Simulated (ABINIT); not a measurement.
# Ca2Pb (Fm-3m): G0W0 with and without spin-orbit coupling, part 2 of 2

Is the spin-orbit change of the gap of Ca2Pb (Fm-3m) the same in DFT and in GW?

ABINIT 10.8.3; PBEsol and many-body steps on it, plane waves. Known limits of the many-body steps: not at the basis limit; model gap, bands may invert with spin-orbit coupling; mesh may overstate the screening; screening runs away on this mesh; screening head approximate; no spin-orbit coupling in some runs; coarse k mesh.

So far. Step 4 (Scalar-relativistic): The gap on the mesh goes from 0.63 eV to 0.81 eV, a correction of +0.18 eV. Step 5 (Empty states on the mesh, 2×2×2 mesh, 162 bands): On this mesh the gap is 0.319 eV.

## Step 7: With spin-orbit coupling

This step: G0W0 on PBEsol with spin-orbit coupling, plane waves, norm-conserving pseudopotentials.

The input, run.abi:

```
acell 3*1.0 Angstrom
rprim 
  0.000000000000 3.801573480000 3.801573480000
  3.801573480000 0.000000000000 3.801573480000
  3.801573480000 3.801573480000 0.000000000000
ntypat 2
znucl 20 82
natom 3
typat 1 1 2
xred 
  0.750000000000 0.750000000000 0.750000000000
  0.250000000000 0.250000000000 0.250000000000
  0.000000000000 0.000000000000 0.000000000000
pp_dirpath "pseudos"
pseudos "Ca.upf, Pb.upf"
ecut 32
nspinor 2
ngkpt 2 2 2
nshiftk 1
shiftk 0 0 0
kptopt 1
chksymbreak 0
istwfk *1
occopt 1
irdwfk 1
optdriver 4
nband 148
gwcalctyp 0
ecutsigx 32
symsigma 0
nkptgw 3
kptgw 
  0.5000000000 0.0000000000 0.0000000000
  0.5000000000 0.5000000000 0.0000000000
  0.0000000000 0.0000000000 0.0000000000
bdgw 
  39 46
  39 46
  39 48
ecuteps 3.6
irdscr 1
ppmodel 1
indata_prefix "in"
outdata_prefix "out"
tmpdata_prefix "tmp"
```

Launch:

```bash
OMP_NUM_THREADS=1 mpirun -n 4 abinit run.abi > log
```

Numbers of over 12 decimals in the logs are rounded to 6 here.

Log:

```text
.Version 10.8.3 of ABINIT. v10.8.2 released Aug 2026.

 Symmetries : space group Fm -3 m (#225); Bravais cF (face-center cubic)
[... echo of the input left out ...]
== DATASET  1 ==================================================================
-   mpi_nproc: 4, omp_nthreads: 1 (-1 if OMP is not activated)

--- !DatasetInfo
iteration_state: {dtset: 1, }
dimensions: {natom: 3, nkpt: 3, mband: 148, nsppol: 1, nspinor: 2, nspden: 1, mpw: 6434, }
cutoff_energies: {ecut:  32.0, pawecutdg:  -1.0, }
electrons: {nelect:   4.20000000E+01, charge:   0.00000000E+00, occopt:   1.00000000E+00, tsmear:   1.00000000E-02, }

 SIGMA: Calculation of the GW corrections

 Based on a program developped by R.W. Godby, V. Olevano, G. Onida, and L. Reining.
 Incorporated in ABINIT by V. Olevano, G.-M. Rignanese, and M. Torrent.
.Using double precision arithmetic ; gwpc =  8

[... cell and pseudopotentials left out ...]
--------------------------------------------------------------------------------

 ==== K-mesh for the wavefunctions ====
 Number of points in the irreducible wedge :     3
[... list of points left out ...]
 Together with 48 symmetry operations and time-reversal symmetry
 yields     8 points in the full Brillouin Zone.

 ==== Q-mesh for screening function ====
 Number of points in the irreducible wedge :     3
[... list of points left out ...]
 Together with 48 symmetry operations and time-reversal symmetry
 yields     8 points in the full Brillouin Zone.

 vcoul_init : cutoff-mode = AUXILIARY_FUNCTION
 q-points for optical limit:   1
     1)      0.000010    0.000020    0.000030
 setmesh: FFT mesh size selected  =    54x   54x   54
          total number of points  =       157464

 Number of electrons calculated from density =   42.0000; Expected =   42.0000
[...]
Perturbative Calculation

--- !SelfEnergy_ee
iteration_state: {dtset: 1, }
kpoint     : [   0.500,    0.000,    0.000, ]
spin       : 1
KS_gap     :    1.834
QP_gap     :    2.112
Delta_QP_KS:    0.278
data: !SigmaeeData |
     Band     E0 <VxcDFT>   SigX SigC(E0)      Z dSigC/dE  Sig(E)    E-E0       E
       39   4.270 -10.692 -11.704   1.333   0.791  -0.265 -10.438   0.254   4.524
       40   4.270 -10.692 -11.704   1.333   0.791  -0.265 -10.438   0.254   4.524
       41   4.928 -10.676 -11.293   1.004   0.789  -0.268 -10.371   0.306   5.234
[...]
--- !SelfEnergy_ee
iteration_state: {dtset: 1, }
kpoint     : [   0.500,    0.500,    0.000, ]
spin       : 1
KS_gap     :    0.399
QP_gap     :    0.797
Delta_QP_KS:    0.398
data: !SigmaeeData |
     Band     E0 <VxcDFT>   SigX SigC(E0)      Z dSigC/dE  Sig(E)    E-E0       E
[...]
--- !SelfEnergy_ee
iteration_state: {dtset: 1, }
kpoint     : [   0.000,    0.000,    0.000, ]
spin       : 1
KS_gap     :    0.876
QP_gap     :    1.056
Delta_QP_KS:    0.179
data: !SigmaeeData |
     Band     E0 <VxcDFT>   SigX SigC(E0)      Z dSigC/dE  Sig(E)    E-E0       E
[...]
47   6.500 -11.602  -5.788  -4.145   0.764  -0.309 -10.326   1.276   7.776
       48   6.500 -11.602  -5.788  -4.145   0.764  -0.309 -10.326   1.275   7.775

 New Fermi energy :        2.005419E-01 Ha ,    5.457023E+00 eV

 === QP Band Gaps ===
  >>>> For spin  1
   Minimum direct gap =   0.7971 [eV], located at k-point      :   0.5000  0.5000  0.0000
   Fundamental gap    =   0.4465 [eV], Top of valence bands at :   0.5000  0.0000  0.0000
                                       Bottom of conduction at :   0.5000  0.5000  0.0000

== END DATASET(S) ==============================================================
================================================================================

 -outvars: echo values of variables after computation  --------
           etotal      0.0000000000E+00
            nband         148
             nkpt           3
          spgroup         225
 [... the other variables as echoed above ...]

 Calculation completed.
```

It took 3.3 min on 4 MPI ranks of AMD EPYC 7571, shared host; peak memory 2 GiB.

Numbers from this step:

| Quantity | Value |
| --- | --- |
| G0W0 gap on the points computed | 0.4460 eV |
| starting gap on the mesh | 0.3186 eV |
| k of the valence top | 0.5, 0, 0 |
| k of the conduction bottom | 0.5, 0.5, 0 |
| Z at the valence top | 0.789 |
| Z at the conduction bottom | 0.793 |
| least direct G0W0 gap on the computed points | 0.7970 eV |

Against G0W0 in ABINIT (2×2×2 mesh, 74 bands, screening to 98 eV, Godby-Needs plasmon pole), the gap moves by −0.368 eV.

## Step 8: The runs together

Times are wall times on 4 MPI ranks of AMD EPYC 7571, shared host, good to a factor of about two. A run's time includes the screening step that it read.

```csv
run,mesh,bands,screening cutoff (eV),DFT gap (eV),gap on the mesh (eV),direct (eV),ε∞ used,time
scalar-relativistic,2×2×2,74,98,0.632,0.814,1.120,51.02,36 s
with spin-orbit coupling,2×2×2,148,98,0.319,0.446,0.797,94.85,4.8 min
```

## Step 9: Outcome

- scalar-relativistic: 0.814 eV
- with spin-orbit coupling: 0.446 eV
- known limits: not at the basis limit; model gap, bands may invert with spin-orbit coupling; mesh may overstate the screening; screening runs away on this mesh; screening head approximate; no spin-orbit coupling in some runs; coarse k mesh

What this shows: With spin-orbit coupling: −0.368 eV against scalar-relativistic, −0.314 eV of it in the start. Bands and cutoff are finite, so the gap is not at the basis limit. The miss can reach some tenths of an eV and take either sign; the mesh is an error of its own. The 2×2×2 mesh is coarse for this cell, which bears on the long-range parts of exchange and screening. Where an edge is built on 6p states of lead, bismuth or thallium, scalar-relativistic gaps usually stand too wide, by a few tenths to over one eV. With atoms this heavy and so narrow a gap, spin-orbit coupling can invert the bands. These scalar-relativistic gaps are then model values, not to be set against experiment, and a spin-orbit change taken from DFT can't simply be added. For the PBEsol start: The RPA ε∞ on this mesh reaches over 25; with a narrow direct gap a coarse mesh can overstate it, and the correction is then too small. For the PBEsol+SOC start: On this mesh the RPA ε∞ passes 90, more than nearly any semiconductor shows; a coarse mesh does this where one point with a narrow direct gap carries much weight. The screening is then too strong, and the G0W0 gap should not be taken as the material's. The long-wavelength limit of the screening leaves out the non-local commutator, which shifts ε∞.

[Paths, hosts, dates, memory and timing lines, banners, echoed tables and standing remarks are left out of the program output.]

[Logs are printed without paths, hosts, clocks, repeated set-up lines and the standing remarks that a program may print on its own settings, such as how far it seeks lower states.]

[Runs of the session that timed out or met a known fault of the program may be left out.]

[Hosts, paths, dates, database ids (printed as entryN), source tags and the programs' standing remarks are cut or masked in the printed files.]

[G0W0 gaps are taken among the corrected bands and points alone; a level outside them can change the order at an edge.]

[Where the unnamed code stands beside ABINIT at settings called matched, ABINIT's density can come from a denser mesh and the files from another edition; pairs whose starting gaps differed by over 0.03 eV were left out, so agreement reads better than it is.]
